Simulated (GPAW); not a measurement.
# O K-edge XANES of Rb2O (R-3m), part 2 of 2

Aim: the near-edge shape at the O K edge of Rb2O (R-3m), and what the core hole does to it.

GPAW 26.7.0; X-ray absorption from dipole matrix elements to empty bands, plane-wave PAW LDA.

So far. Step 5 (Spectrum with FCH, O atom 3): The hole costs E(hole) − E(ground) = 527.93 eV, and the lowest empty level of the hole cell on the spectrum's mesh lies at 2.87 eV, which puts the zero at 530.79 eV. One term is added: -8.83 eV, since the hole is spin-paired here and a spin-polarised one costs that much less in the free atom (computed apart). The photon energy is then 521.96 eV.

### Step 8. Spectrum with FCH, O atom 3

A smaller cell brings the holes closer; here they are 4.3 Å apart.

Changed against the first core-hole run: supercell atoms from 9 to 3; the field's mesh follows (2×2×2 to 4×4×4).

xas.py reads:

```python
import numpy as np
from ase import Atoms
from ase.parallel import parprint, paropen
from gpaw import GPAW, PW, FermiDirac, Mixer, MixerDif, setup_paths
from gpaw.test import gen
setup_paths.insert(0, '.')
gen('O', name='fch1s', xcname='LDA', corehole=(1, 0, 1), write_xml=True)
from gpaw.mpi import world
world.barrier()

atoms = Atoms('Rb2O',
    cell=[[-4.32497569, 0, 0],
     [2.16248784, -3.74553881, 0],
     [2.16248784, 1.24851294, 5.93898765]],
    scaled_positions=[[0.476398, 0.738199, 0.214597],
     [0.523602, 0.261801, 0.785403],
     [0, 0, 0]],
    pbc=True)
atoms.calc = calc = GPAW(legacy_gpaw=True, mode=PW(500, force_complex_dtype=True), xc='LDA', setups={2: 'fch1s'},
    kpts={'size': (4, 4, 4), 'gamma': True}, occupations=FermiDirac(0.02),
    charge=0, mixer=Mixer(0.1, 5, 50), maxiter=150,
    convergence={'density': 0.0001, 'eigenstates': 1e-6}, txt='scf.txt')
energy = atoms.get_potential_energy() + calc.get_reference_energy()
ef = calc.get_fermi_level()
out = dict(energy=energy, fermi=ef, forces=atoms.get_forces().tolist())
parprint(f'all-electron energy {energy:.4f} eV, Fermi level {ef:.4f} eV')
ev = np.array([[calc.get_eigenvalues(k, s) for k in range(len(calc.get_ibz_k_points()))] for s in range(calc.get_number_of_spins())])
out['homo'], out['lumo'], out['counts'] = ev[ev < ef].max(), ev[ev > ef].min(), sorted(set((ev < ef).sum((0, 2)).tolist()))
out['filled'] = (ev[:, 0] < ef).sum(1).tolist()

from ase.units import Ha
from gpaw.xas import dipole_matrix_elements
nb = int(calc.get_number_of_electrons() / 2) + 60
top, nb = nb, nb + 8 + nb // 12
nscf = calc.fixed_density(kpts={'size': (4, 4, 4), 'gamma': True}, nbands=nb,
    convergence={'bands': top, 'eigenstates': 1e-5}, maxiter=60, txt='nscf.txt')
cell = atoms.cell.array
ops = [cell.T @ U.T @ np.linalg.inv(cell.T) for U in nscf.wfs.kd.symmetry.op_scc]
filled = [12]  # bands filled in the ground state, by spin
E = np.arange(-6, 34, 0.1)
fwhm = np.interp(E, [4, 25], [0.9, 3.5])
Y, X, zero, highest = 0, 0, 1e9, 1e9
for spin in range(nscf.get_number_of_spins()):
    wfs = nscf.wfs
    A = dipole_matrix_elements(wfs.setups[2])
    eps = np.zeros((wfs.kd.nibzkpts, nb))
    d = np.zeros((3, A.shape[1], wfs.kd.nibzkpts, nb), complex)
    for kpt in wfs.kpt_u:
        if kpt.s == spin and 2 in kpt.P_ani:
            eps[kpt.k] = kpt.eps_n * Ha
            d[:, :, kpt.k] = (kpt.weight * wfs.nspins / 2) ** 0.5 * np.inner(A, kpt.P_ani[2])
    world.sum(eps)
    world.sum(d)
    T = np.einsum('amkn,bmkn->abkn', d, d.conj()).real
    T = sum(np.einsum('ai,ijkn,bj->abkn', R, T, R) for R in ops) / len(ops)
    empty = np.ones_like(eps, bool) & (np.arange(nb) >= filled[spin])
    zero, highest = min(zero, eps[empty].min()), min(highest, eps[:, top - 1].min())
    lines = [(eps, T, empty)] if spin == 0 else lines + [(eps, T, empty)]
for eps, T, empty in lines:
    f = np.einsum('aakn->akn', T).reshape(3, -1)
    x = eps.ravel() - zero
    w = np.interp(x, E, fwhm) / 2.35482
    g = np.exp(-0.5 * ((E[:, None] - x) / w) ** 2) / (w * (2 * np.pi) ** 0.5)
    Y = Y + (f * empty.ravel()) @ g.T
    X = X + (f * ~empty.ravel()) @ g.T
out.update(E=E.round(2).tolist(), xas=Y.tolist(), xes=X.tolist(), zero=zero, valid=highest - zero, nk=len(eps), nb=nb)
for i in range(0, len(E), 10):
    parprint(f'{E[i]:7.2f}', *(f'{v:10.3e}' for v in Y[:, i]))
import json
with paropen('out.json', 'w') as f:
    json.dump(out, f)
```

Started as:

```bash
OMP_NUM_THREADS=1 mpirun -n 2 gpaw python xas.py
```

The job ended after 55 s (2 MPI ranks of Arm Neoverse V2, shared host; peak memory 0.3 GiB).

These settings depart from the first run's and aren't meant as converged.

Against the first run the r.m.s. difference is 15 %. The highest intensity below 16 eV goes from 7.7 eV (2.01) to 7.3 eV (2.12).

```csv
E (eV),first run,this run
-2.0,0.00,0.00
-0.5,0.00,0.00
1.0,0.22,0.36
2.5,0.34,0.65
4.0,0.86,0.81
5.5,1.44,1.10
7.0,1.76,2.07
8.5,1.69,1.30
10.0,1.01,1.16
11.5,1.25,0.96
13.0,0.87,0.96
14.5,0.92,1.03
16.0,0.78,0.66
17.5,0.87,0.89
19.0,1.01,1.03
20.5,1.06,1.03
22.0,0.99,0.91
23.5,0.94,0.97
25.0,0.98,1.07
26.5,1.06,1.04
28.0,1.05,1.00
29.5,1.01,0.97
31.0,0.99,0.97
```

### Step 9. With and without the hole

Both curves are counted from their own zero, so only the shift of weight within the empty states shows.

```csv
E (eV),no hole,FCH
-2.0,0.00,0.00
-1.0,0.00,0.00
0.0,0.02,0.01
1.0,0.68,0.22
2.0,0.92,0.43
3.0,0.55,0.65
4.0,1.11,0.86
5.0,1.14,1.50
6.0,1.13,1.16
7.0,1.17,1.76
8.0,1.89,1.96
9.0,1.65,1.34
10.0,1.18,1.01
11.0,1.19,1.21
12.0,1.23,1.16
13.0,0.86,0.87
14.0,0.90,0.90
15.0,0.98,0.89
16.0,0.73,0.78
17.0,0.60,0.81
18.0,0.72,0.93
19.0,0.83,1.01
20.0,0.87,1.06
21.0,0.84,1.05
22.0,0.78,0.99
23.0,0.73,0.95
24.0,0.76,0.95
25.0,0.82,0.98
26.0,0.83,1.04
27.0,0.83,1.07
28.0,0.83,1.05
29.0,0.82,1.02
30.0,0.81,1.01
31.0,0.83,0.99
32.0,0.83,0.92
```

With each curve scaled to its own mean, the area from −2 to 6 eV with the hole is 4.2 against 5.1, and the centre of weight from −1 to 20 eV moves by +0.6 eV (first and strongest maxima below 20 eV: 1.5 eV (1.12), 5.5 eV (1.36), 8.3 eV (1.94) and 11.6 eV (1.29) without the hole, 1.8 eV (0.46), 5.2 eV (1.55), 7.7 eV (2.01) and 11.4 eV (1.25) with it): the weight at the onset falls, probably as the absorber's own filled states drop away from the neighbours' empty ones and mix less with them.

### Step 10. Results

```yaml
absorber_and_edge: O K, atom 3 of the ground-state input (counted from 1)
surroundings: 6 Rb at 2.80 Å (distorted octahedral, site symmetry -3m)
highest_intensity_below_16_ev: 7.7 eV above the zero, height 2.01
photon_energy_of_the_zero_with_the_added_terms: 522.0 eV (raw 530.8 eV; LDA puts this hole about 4 eV below PBE, itself good to a few eV)
```

In words: The O K edge of atom 3, with 6 Rb at 2.80 Å (distorted octahedral, site symmetry -3m), has its highest intensity of the first 16 eV at 7.7 eV above the zero, near 530 eV in photon energy (LDA puts this hole about 4 eV below PBE, itself good to a few eV), 2.0 times the mean level of the first 20 eV (Gaussian full width 0.9 eV up to 4 eV, rising linearly to 3.5 eV at 25 eV). With each curve scaled to its own mean, the area from −2 to 6 eV with the hole is 4.2 against 5.1, and the centre of weight from −1 to 20 eV moves by +0.6 eV (first and strongest maxima below 20 eV: 1.5 eV (1.12), 5.5 eV (1.36), 8.3 eV (1.94) and 11.6 eV (1.29) without the hole, 1.8 eV (0.46), 5.2 eV (1.55), 7.7 eV (2.01) and 11.4 eV (1.25) with it): the weight at the onset falls, probably as the absorber's own filled states drop away from the neighbours' empty ones and mix less with them. The neutral-cell energy lies +0.8 eV from the charged-cell zero, a gap made of the charged-cell error and of where the added electron settles. A cell with holes 4.3 Å apart changes the curve by 15 % r.m.s. (10 % after the best shift). At the O K edge of atom 3 polarisation matters most near 3.7 eV, where the curves differ by 1.5 on this scale. The holes are only 6.4 Å apart, so the shape is probably not converged with cell size; no larger cell was run here. The mesh is coarse (0.35 Å⁻¹ between points), so small maxima may be mesh ripples. The structure is a computed Materials Project entry and may be a hypothetical form.

[Logs are printed without paths, hosts, clocks, repeated set-up lines and the standing remarks that a program may print on its own settings, such as how far it seeks lower states.]

[Hosts, paths, dates, database ids (printed as entryN), source tags and the programs' standing remarks are cut or masked in the printed files.]

[Lists of maxima count a maximum above −3 eV only where it reaches 4 % of the highest in the window and stands out from its surroundings by 2 % of it (1.5 % where it reaches 55 %); shoulders and weaker maxima are passed over, and of the rest the first, up to two pre-edge ones and the few strongest are named.]
